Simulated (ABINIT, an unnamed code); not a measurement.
**Ca2H6Ru (Fm-3m): G0W0 on several meshes in ABINIT**

Wanted: mesh dependence and cost of G0W0 for Ca2H6Ru (Fm-3m).

Calculated with ABINIT 10.8.3; LDA and many-body steps on it, plane waves.

### Step 1. Set-up

The structure is cubic, space group Fm-3m (No. 225). Conventional cell: a = 7.193 Å, b = 7.193 Å, c = 7.193 Å, α = 90.00°, β = 90.00°, γ = 90.00°. Nearest to Ca lie 12 H at 2.54 Å. Nearest to H lie 1 Ru at 1.71 Å and 4 H at 2.41 Å and 4 Ca at 2.54 Å. Ru has 6 H at 1.71 Å nearest. Farther neighbours are not listed.

The cell and positions are those that the Materials Project relaxed with its own functionals (PBE, PBE+U or r2SCAN), kept fixed.

### Step 2. Empty states on the mesh, 2×2×2 mesh, 188 bands

This step: ABINIT 10.8.3; DFT, LDA, plane waves, norm-conserving pseudopotentials.

The sums over transitions need many empty states on a uniform mesh; this step solves for them.

Input file run.abi:

```
acell 3*1.0 Angstrom
rprim 
  -0.000000000000 3.596686060000 3.596686060000
  3.596686060000 -0.000000000000 3.596686060000
  3.596686060000 3.596686060000 -0.000000000000
ntypat 3
znucl 20 1 44
natom 9
typat 1 1 2 2 2 2 2 2 3
xred 
  0.750000000000 0.750000000000 0.750000000000
  0.250000000000 0.250000000000 0.250000000000
  0.762900690000 0.762900690000 0.237099310000
  0.237099310000 0.762900690000 0.237099310000
  0.762900690000 0.237099310000 0.237099310000
  0.237099310000 0.237099310000 0.762900690000
  0.762900690000 0.237099310000 0.762900690000
  0.237099310000 0.762900690000 0.762900690000
  0.000000000000 0.000000000000 0.000000000000
pp_dirpath "pseudos"
pseudos "Ca.upf, H.upf, Ru.upf"
ecut 40
ngkpt 2 2 2
nshiftk 1
shiftk 0 0 0
kptopt 1
chksymbreak 0
iscf -2
irdden 1
istwfk *1
nband 188
nbdbuf 16
tolwfr 1e-09
nstep 60
prtvol 0
indata_prefix "in"
outdata_prefix "out"
tmpdata_prefix "tmp"
```

The run is started by

```console
$ OMP_NUM_THREADS=1 mpirun -n 4 abinit run.abi > log
```

Numbers of over 12 decimals in the logs are rounded to 6 here.

The program printed:

```text
.Version 10.8.3 of ABINIT. v10.8.2 released Aug 2026.

 Symmetries : space group Fm -3 m (#225); Bravais cF (face-center cubic)
[... echo of the input left out ...]
== DATASET  1 ==================================================================
-   mpi_nproc: 4, omp_nthreads: 1 (-1 if OMP is not activated)
-    --> not optimal distribution: autoparal keyword recommended in input file <--

--- !DatasetInfo
iteration_state: {dtset: 1, }
dimensions: {natom: 9, nkpt: 3, mband: 188, nsppol: 1, nspinor: 1, nspden: 1, mpw: 7640, }
cutoff_energies: {ecut:  40.0, pawecutdg:  -1.0, }
[...]
2.70449    2.70449    2.70449    2.73020    2.73020    2.73020    2.75708    2.75708
   2.75708    2.89034    2.89035    2.89039    2.91299    2.91306    2.91310    2.94544
   2.94654    2.94906    2.95587    2.97328
 prteigrs : prtvol=0 or 1, do not print more k-points.

== END DATASET(S) ==============================================================
================================================================================

 -outvars: echo values of variables after computation  --------
            nband         188
             nkpt           3
          spgroup         225
 [... the other variables as echoed above ...]

 Calculation completed.
```

Run time: 72 s. Hardware: 4 MPI ranks of Intel Xeon Platinum 8488C (Sapphire Rapids), shared host; peak memory 0.47 GiB.

This step gave:

```
gap                                                           : 2.299 eV
k of the valence top                                          : 0.5, 0.5, 0
k of the conduction bottom                                    : 0.5, 0.5, 0
least direct gap                                              : 2.299 eV
k points computed                                             : 3
lowest point of the top converged band, above the valence top : 69.9969 eV
```

On this mesh the gap is 2.299 eV.

The density comes from a self-consistent run that is not shown.

### Step 3. Screening, 2×2×2 mesh, 82 bands, screening to 114.3 eV

The RPA dielectric matrix is built and inverted for each q.

This step: RPA screening on LDA, plane waves, norm-conserving pseudopotentials.

Changes to run.abi since step 2:

```diff
@@ -27,10 +27,11 @@
 chksymbreak 0
-iscf -2
-irdden 1
 istwfk *1
-nband 188
-nbdbuf 16
-tolwfr 1e-09
-nstep 60
-prtvol 0
+occopt 1
+irdwfk 1
+optdriver 3
+nband 82
+ecuteps 4.2
+inclvkb 2
+awtr 1
+symchi 1
 indata_prefix "in"
```

The program printed:

```text
.Version 10.8.3 of ABINIT. v10.8.2 released Aug 2026.

 Symmetries : space group Fm -3 m (#225); Bravais cF (face-center cubic)
[... echo of the input left out ...]
== DATASET  1 ==================================================================
-   mpi_nproc: 4, omp_nthreads: 1 (-1 if OMP is not activated)

--- !DatasetInfo
iteration_state: {dtset: 1, }
dimensions: {natom: 9, nkpt: 3, mband: 82, nsppol: 1, nspinor: 1, nspden: 1, mpw: 7640, }
cutoff_energies: {ecut:  40.0, pawecutdg:  -1.0, }
electrons: {nelect:   4.20000000E+01, charge:   0.00000000E+00, occopt:   1.00000000E+00, tsmear:   1.00000000E-02, }

 SCREENING: Calculation of the susceptibility and dielectric matrices

 Based on a program developped by R.W. Godby, V. Olevano, G. Onida, and L. Reining.
 Incorporated in ABINIT by V. Olevano, G.-M. Rignanese, and M. Torrent.
.Using double precision arithmetic ; gwpc =  8

[... cell and pseudopotentials left out ...]
--------------------------------------------------------------------------------

 ==== K-mesh for the wavefunctions ====
 Number of points in the irreducible wedge :     3
[... list of points left out ...]
 Together with 48 symmetry operations and time-reversal symmetry
 yields     8 points in the full Brillouin Zone.

 ==== Q-mesh for the screening function ====
 Number of points in the irreducible wedge :     3
[... list of points left out ...]
 Together with 48 symmetry operations and time-reversal symmetry
 yields     8 points in the full Brillouin Zone.

 setmesh: FFT mesh size selected  =    36x   36x   36
          total number of points  =        46656

 vcoul_init : cutoff-mode = AUXILIARY_FUNCTION
 q-points for optical limit:   1
     1)      0.000010    0.000020    0.000030

- screening: taking advantage of time-reversal symmetry
- Maximum band index for partially occupied states nbvw = 21
- Remaining bands to be divided among processors   nbcw = 61
- Number of bands treated by each node ~15

 Number of electrons calculated from density =   42.0000; Expected =   42.0000
 average of density, n =  0.066883
 r_s =    1.5283
 omega_plasma =   24.9467 [eV]

 calculating chi0 at frequencies [eV] :
  1    0.000000E+00    0.000000E+00
  2    0.000000E+00    2.494670E+01

--------------------------------------------------------------------------------
  q-point number  1        q = ( 0.000000, 0.000000, 0.000000) [r.l.u.]
--------------------------------------------------------------------------------
[... chi0 elements left out ...]
 For q-point:  0.000010 0.000020 0.000030
  dielectric constant =   5.0964
  dielectric constant without local fields =   6.1056

  Average fulfillment of the sum rule on Im[epsilon] for q-point    1 :     50.73  [%]
[... wings left out ...]
  q-point number  2        q = ( 0.500000, 0.000000, 0.000000) [r.l.u.]
--------------------------------------------------------------------------------
[... chi0 elements left out ...]
  Average fulfillment of the sum rule on Im[epsilon] for q-point    2 :     58.46  [%]

 [... 1 further q-points ...]
```

Run time: 11 s. Hardware: 4 MPI ranks; peak memory 0.95 GiB.

This step gave:

```yaml
eps_infinity_with_local_fields_on_this_mesh_along_the_program_s_q_direction: 5.096
the_same_without_local_fields: 6.106
plasma_frequency: 24.95 eV
plane_waves_in_the_screening_matrix: 259
```

Local fields lower ε∞ by 17 %. On a Γ-centred mesh this coarse the value itself is usually too large, while a short band sum pulls it down.

### Step 4. 2×2×2

The self-energy is evaluated for the states that the input lists, and the levels follow from it, in one-shot runs by the linearised quasiparticle equation.

This step: G0W0 on LDA, plane waves, norm-conserving pseudopotentials.

Changes to run.abi since step 3:

```diff
@@ -30,8 +30,17 @@
 irdwfk 1
-optdriver 3
+optdriver 4
 nband 82
+gwcalctyp 0
+ecutsigx 40
+symsigma 1
+nkptgw 2
+kptgw 
+  0.5000000000 0.5000000000 0.0000000000
+  0.0000000000 0.0000000000 0.0000000000
+bdgw 
+  20 23
+  19 23
 ecuteps 4.2
-inclvkb 2
-awtr 1
-symchi 1
+irdscr 1
+ppmodel 1
 indata_prefix "in"
```

The program printed:

```text
.Version 10.8.3 of ABINIT. v10.8.2 released Aug 2026.

 Symmetries : space group Fm -3 m (#225); Bravais cF (face-center cubic)
[... echo of the input left out ...]
== DATASET  1 ==================================================================
-   mpi_nproc: 4, omp_nthreads: 1 (-1 if OMP is not activated)

--- !DatasetInfo
iteration_state: {dtset: 1, }
dimensions: {natom: 9, nkpt: 3, mband: 82, nsppol: 1, nspinor: 1, nspden: 1, mpw: 7640, }
cutoff_energies: {ecut:  40.0, pawecutdg:  -1.0, }
electrons: {nelect:   4.20000000E+01, charge:   0.00000000E+00, occopt:   1.00000000E+00, tsmear:   1.00000000E-02, }

 SIGMA: Calculation of the GW corrections

 Based on a program developped by R.W. Godby, V. Olevano, G. Onida, and L. Reining.
 Incorporated in ABINIT by V. Olevano, G.-M. Rignanese, and M. Torrent.
.Using double precision arithmetic ; gwpc =  8

[... cell and pseudopotentials left out ...]
--------------------------------------------------------------------------------

 ==== K-mesh for the wavefunctions ====
 Number of points in the irreducible wedge :     3
[... list of points left out ...]
 Together with 48 symmetry operations and time-reversal symmetry
 yields     8 points in the full Brillouin Zone.

 ==== Q-mesh for screening function ====
 Number of points in the irreducible wedge :     3
[... list of points left out ...]
 Together with 48 symmetry operations and time-reversal symmetry
 yields     8 points in the full Brillouin Zone.

 vcoul_init : cutoff-mode = AUXILIARY_FUNCTION
 q-points for optical limit:   1
     1)      0.000010    0.000020    0.000030
 setmesh: FFT mesh size selected  =    60x   60x   60
          total number of points  =       216000

 Number of electrons calculated from density =   42.0000; Expected =   42.0000
 average of density, n =  0.066883
 r_s =    1.5283
 omega_plasma =   24.9467 [eV]

 === KS Band Gaps ===
  >>>> For spin  1
   Minimum direct gap =   2.2995 [eV], located at k-point      :   0.5000  0.5000  0.0000
   Fundamental gap    =   2.2995 [eV], Top of valence bands at :   0.5000  0.5000  0.0000
                                       Bottom of conduction at :   0.5000  0.5000  0.0000
 SIGMA fundamental parameters:
 PLASMON POLE MODEL  1
 number of plane-waves for SigmaX                 7631
 number of plane-waves for SigmaC and W            259
 number of plane-waves for wavefunctions          7631
 number of bands                                    82
 number of independent spin polarizations            1
 number of spinorial components                      1
 number of k-points in IBZ                           3
 number of q-points in IBZ                           3
 number of symmetry operations                      48
 number of k-points in BZ                            8
 number of q-points in BZ                            8
 number of frequencies for dSigma/dE                 9
 frequency step for dSigma/dE [eV]                0.25
 number of omega for Sigma on real axis              0
 max omega for Sigma on real axis  [eV]           0.00
 zcut for avoiding poles [eV]                     0.10

 EPSILON^-1 parameters (SCR file):
 dimension of the eps^-1 matrix on file            259
 dimension of the eps^-1 matrix used               259
 number of plane-waves for wavefunctions          7631
 number of bands                                    82
 number of q-points in IBZ                           3
 number of frequencies                               2
 number of real frequencies                          1
 number of imag frequencies                          1

 matrix elements of self-energy operator (all in [eV])

 Perturbative Calculation

--- !SelfEnergy_ee
iteration_state: {dtset: 1, }
kpoint     : [   0.500,    0.500,    0.000, ]
spin       : 1
KS_gap     :    2.300
QP_gap     :    3.533
Delta_QP_KS:    1.233
data: !SigmaeeData |
     Band     E0 <VxcDFT>   SigX SigC(E0)      Z dSigC/dE  Sig(E)    E-E0       E
       20   4.296 -18.712 -21.911   3.869   0.781  -0.281 -18.189   0.523   4.819
       21   4.296 -18.712 -21.911   3.869   0.781  -0.281 -18.189   0.523   4.819
       22   6.595 -15.238 -10.103  -2.984   0.816  -0.225 -13.482   1.756   8.351
       23   7.882 -12.575  -6.177  -3.826   0.826  -0.210 -10.449   2.126  10.008

--- !SelfEnergy_ee
iteration_state: {dtset: 1, }
kpoint     : [   0.000,    0.000,    0.000, ]
spin       : 1
KS_gap     :    4.198
QP_gap     :    6.061
Delta_QP_KS:    1.863
data: !SigmaeeData |
     Band     E0 <VxcDFT>   SigX SigC(E0)      Z dSigC/dE  Sig(E)    E-E0       E
       19   4.169 -18.325 -21.631   3.853   0.781  -0.281 -17.898   0.427   4.596
       20   4.169 -18.325 -21.631   3.853   0.781  -0.281 -17.898   0.427   4.596
       21   4.169 -18.325 -21.631   3.853   0.781  -0.281 -17.898   0.427   4.596
       22   8.367 -15.564  -8.951  -3.790   0.811  -0.233 -13.275   2.290  10.656
       23   8.367 -15.564  -8.951  -3.790   0.811  -0.233 -13.275   2.290  10.656

== END DATASET(S) ==============================================================
================================================================================

 -outvars: echo values of variables after computation  --------
           etotal      0.0000000000E+00
            nband          82
             nkpt           3
          spgroup         225
 [... the other variables as echoed above ...]

 Calculation completed.
```

Wall time 6.3 s (4 MPI ranks); peak memory 0.96 GiB.

This step gave:

* G0W0 gap on the points computed: 3.532 eV
* starting gap on the mesh: 2.299 eV
* k of the valence top: 0.5, 0.5, 0
* k of the conduction bottom: 0.5, 0.5, 0
* Z at the valence top: 0.781
* Z at the conduction bottom: 0.816
* least direct G0W0 gap on the computed points: 3.532 eV

The gap on the mesh goes from 2.30 eV to 3.53 eV, a correction of +1.23 eV.

### Step 5. Empty states on the mesh, 4×4×4 mesh, 90 bands

This step: DFT, LDA, plane waves, norm-conserving pseudopotentials.

Changes to run.abi since step 4:

```diff
@@ -22,3 +22,3 @@
 ecut 40
-ngkpt 2 2 2
+ngkpt 4 4 4
 nshiftk 1
@@ -27,20 +27,10 @@
 chksymbreak 0
+iscf -2
+irdden 1
 istwfk *1
-occopt 1
-irdwfk 1
-optdriver 4
-nband 82
-gwcalctyp 0
-ecutsigx 40
-symsigma 1
-nkptgw 2
-kptgw 
-  0.5000000000 0.5000000000 0.0000000000
-  0.0000000000 0.0000000000 0.0000000000
-bdgw 
-  20 23
-  19 23
-ecuteps 4.2
-irdscr 1
-ppmodel 1
+nband 90
+nbdbuf 8
+tolwfr 1e-09
+nstep 60
+prtvol 0
 indata_prefix "in"
```

The program printed:

```text
.Version 10.8.3 of ABINIT. v10.8.2 released Aug 2026.

 Symmetries : space group Fm -3 m (#225); Bravais cF (face-center cubic)
[... echo of the input left out ...]
== DATASET  1 ==================================================================
-   mpi_nproc: 4, omp_nthreads: 1 (-1 if OMP is not activated)

--- !DatasetInfo
iteration_state: {dtset: 1, }
dimensions: {natom: 9, nkpt: 8, mband: 90, nsppol: 1, nspinor: 1, nspden: 1, mpw: 7640, }
cutoff_energies: {ecut:  40.0, pawecutdg:  -1.0, }
[...]
1.34406    1.34406    1.34406    1.34718    1.39138    1.39138    1.39138    1.40247
   1.40247    1.44126    1.44126    1.44126    1.54391    1.58441    1.58441    1.58441
   1.59031    1.67252
 prteigrs : prtvol=0 or 1, do not print more k-points.

== END DATASET(S) ==============================================================
================================================================================

 -outvars: echo values of variables after computation  --------
            nband          90
             nkpt           8
          spgroup         225
 [... the other variables as echoed above ...]

 Calculation completed.
```

Run time: 41 s. Hardware: 4 MPI ranks; peak memory 0.47 GiB.

This step gave:

- gap: 2.292 eV
- k of the valence top: -0.25, 0.5, 0.25
- k of the conduction bottom: 0.5, 0.5, 0
- least direct gap: 2.299 eV
- k points computed: 8
- lowest point of the top converged band, above the valence top: 34.92 eV

On this mesh the gap is 2.292 eV.

### Step 6. Screening, 4×4×4 mesh, 82 bands, screening to 114.3 eV

This step: RPA screening on LDA, plane waves, norm-conserving pseudopotentials.

Changes to run.abi since step 5:

```diff
@@ -27,10 +27,11 @@
 chksymbreak 0
-iscf -2
-irdden 1
 istwfk *1
-nband 90
-nbdbuf 8
-tolwfr 1e-09
-nstep 60
-prtvol 0
+occopt 1
+irdwfk 1
+optdriver 3
+nband 82
+ecuteps 4.2
+inclvkb 2
+awtr 1
+symchi 1
 indata_prefix "in"
```

The program printed:

```text
.Version 10.8.3 of ABINIT. v10.8.2 released Aug 2026.

 Symmetries : space group Fm -3 m (#225); Bravais cF (face-center cubic)
[... echo of the input left out ...]
== DATASET  1 ==================================================================
-   mpi_nproc: 4, omp_nthreads: 1 (-1 if OMP is not activated)

--- !DatasetInfo
iteration_state: {dtset: 1, }
dimensions: {natom: 9, nkpt: 8, mband: 82, nsppol: 1, nspinor: 1, nspden: 1, mpw: 7640, }
cutoff_energies: {ecut:  40.0, pawecutdg:  -1.0, }
electrons: {nelect:   4.20000000E+01, charge:   0.00000000E+00, occopt:   1.00000000E+00, tsmear:   1.00000000E-02, }

 SCREENING: Calculation of the susceptibility and dielectric matrices

 Based on a program developped by R.W. Godby, V. Olevano, G. Onida, and L. Reining.
 Incorporated in ABINIT by V. Olevano, G.-M. Rignanese, and M. Torrent.
.Using double precision arithmetic ; gwpc =  8

[... cell and pseudopotentials left out ...]
--------------------------------------------------------------------------------

 ==== K-mesh for the wavefunctions ====
 Number of points in the irreducible wedge :     8
[... list of points left out ...]
 Together with 48 symmetry operations and time-reversal symmetry
 yields    64 points in the full Brillouin Zone.

 ==== Q-mesh for the screening function ====
 Number of points in the irreducible wedge :     8
[... list of points left out ...]
 Together with 48 symmetry operations and time-reversal symmetry
 yields    64 points in the full Brillouin Zone.

 setmesh: FFT mesh size selected  =    36x   36x   36
          total number of points  =        46656

 vcoul_init : cutoff-mode = AUXILIARY_FUNCTION
 q-points for optical limit:   1
     1)      0.000010    0.000020    0.000030

- screening: taking advantage of time-reversal symmetry
- Maximum band index for partially occupied states nbvw = 21
- Remaining bands to be divided among processors   nbcw = 61
- Number of bands treated by each node ~15

 Number of electrons calculated from density =   42.0000; Expected =   42.0000
 average of density, n =  0.066883
 r_s =    1.5283
 omega_plasma =   24.9467 [eV]

 calculating chi0 at frequencies [eV] :
  1    0.000000E+00    0.000000E+00
  2    0.000000E+00    2.494670E+01

--------------------------------------------------------------------------------
  q-point number  1        q = ( 0.000000, 0.000000, 0.000000) [r.l.u.]
--------------------------------------------------------------------------------
[... chi0 elements left out ...]
 For q-point:  0.000010 0.000020 0.000030
  dielectric constant =   4.6300
  dielectric constant without local fields =   5.5644

  Average fulfillment of the sum rule on Im[epsilon] for q-point    1 :     50.99  [%]
[... wings left out ...]
  q-point number  2        q = ( 0.250000, 0.000000, 0.000000) [r.l.u.]
--------------------------------------------------------------------------------
[... chi0 elements left out ...]
  Average fulfillment of the sum rule on Im[epsilon] for q-point    2 :     64.48  [%]

 [... 6 further q-points ...]
```

It took 62 s on 4 MPI ranks; peak memory 1.7 GiB.

Numbers from this step:

| Property | Result |
| --- | --- |
| ε∞ with local fields, on this mesh, along the program's q direction | 4.63 |
| the same without local fields | 5.564 |
| plasma frequency | 24.95 eV |
| plane waves in the screening matrix | 259 |

[end of part 1 of 2]

[Paths, hosts, dates, memory and timing lines, banners, echoed tables and standing remarks are left out of the program output.]

[Logs are printed without paths, hosts, clocks, repeated set-up lines and the standing remarks that a program may print on its own settings, such as how far it seeks lower states.]

[Runs of the session that timed out or met a known fault of the program may be left out.]

[Hosts, paths, dates, database ids (printed as entryN), source tags and the programs' standing remarks are cut or masked in the printed files.]

[G0W0 gaps are taken among the corrected bands and points alone; a level outside them can change the order at an edge.]

[Where the unnamed code stands beside ABINIT at settings called matched, ABINIT's density can come from a denser mesh and the files from another edition; pairs whose starting gaps differed by over 0.03 eV were left out, so agreement reads better than it is.]
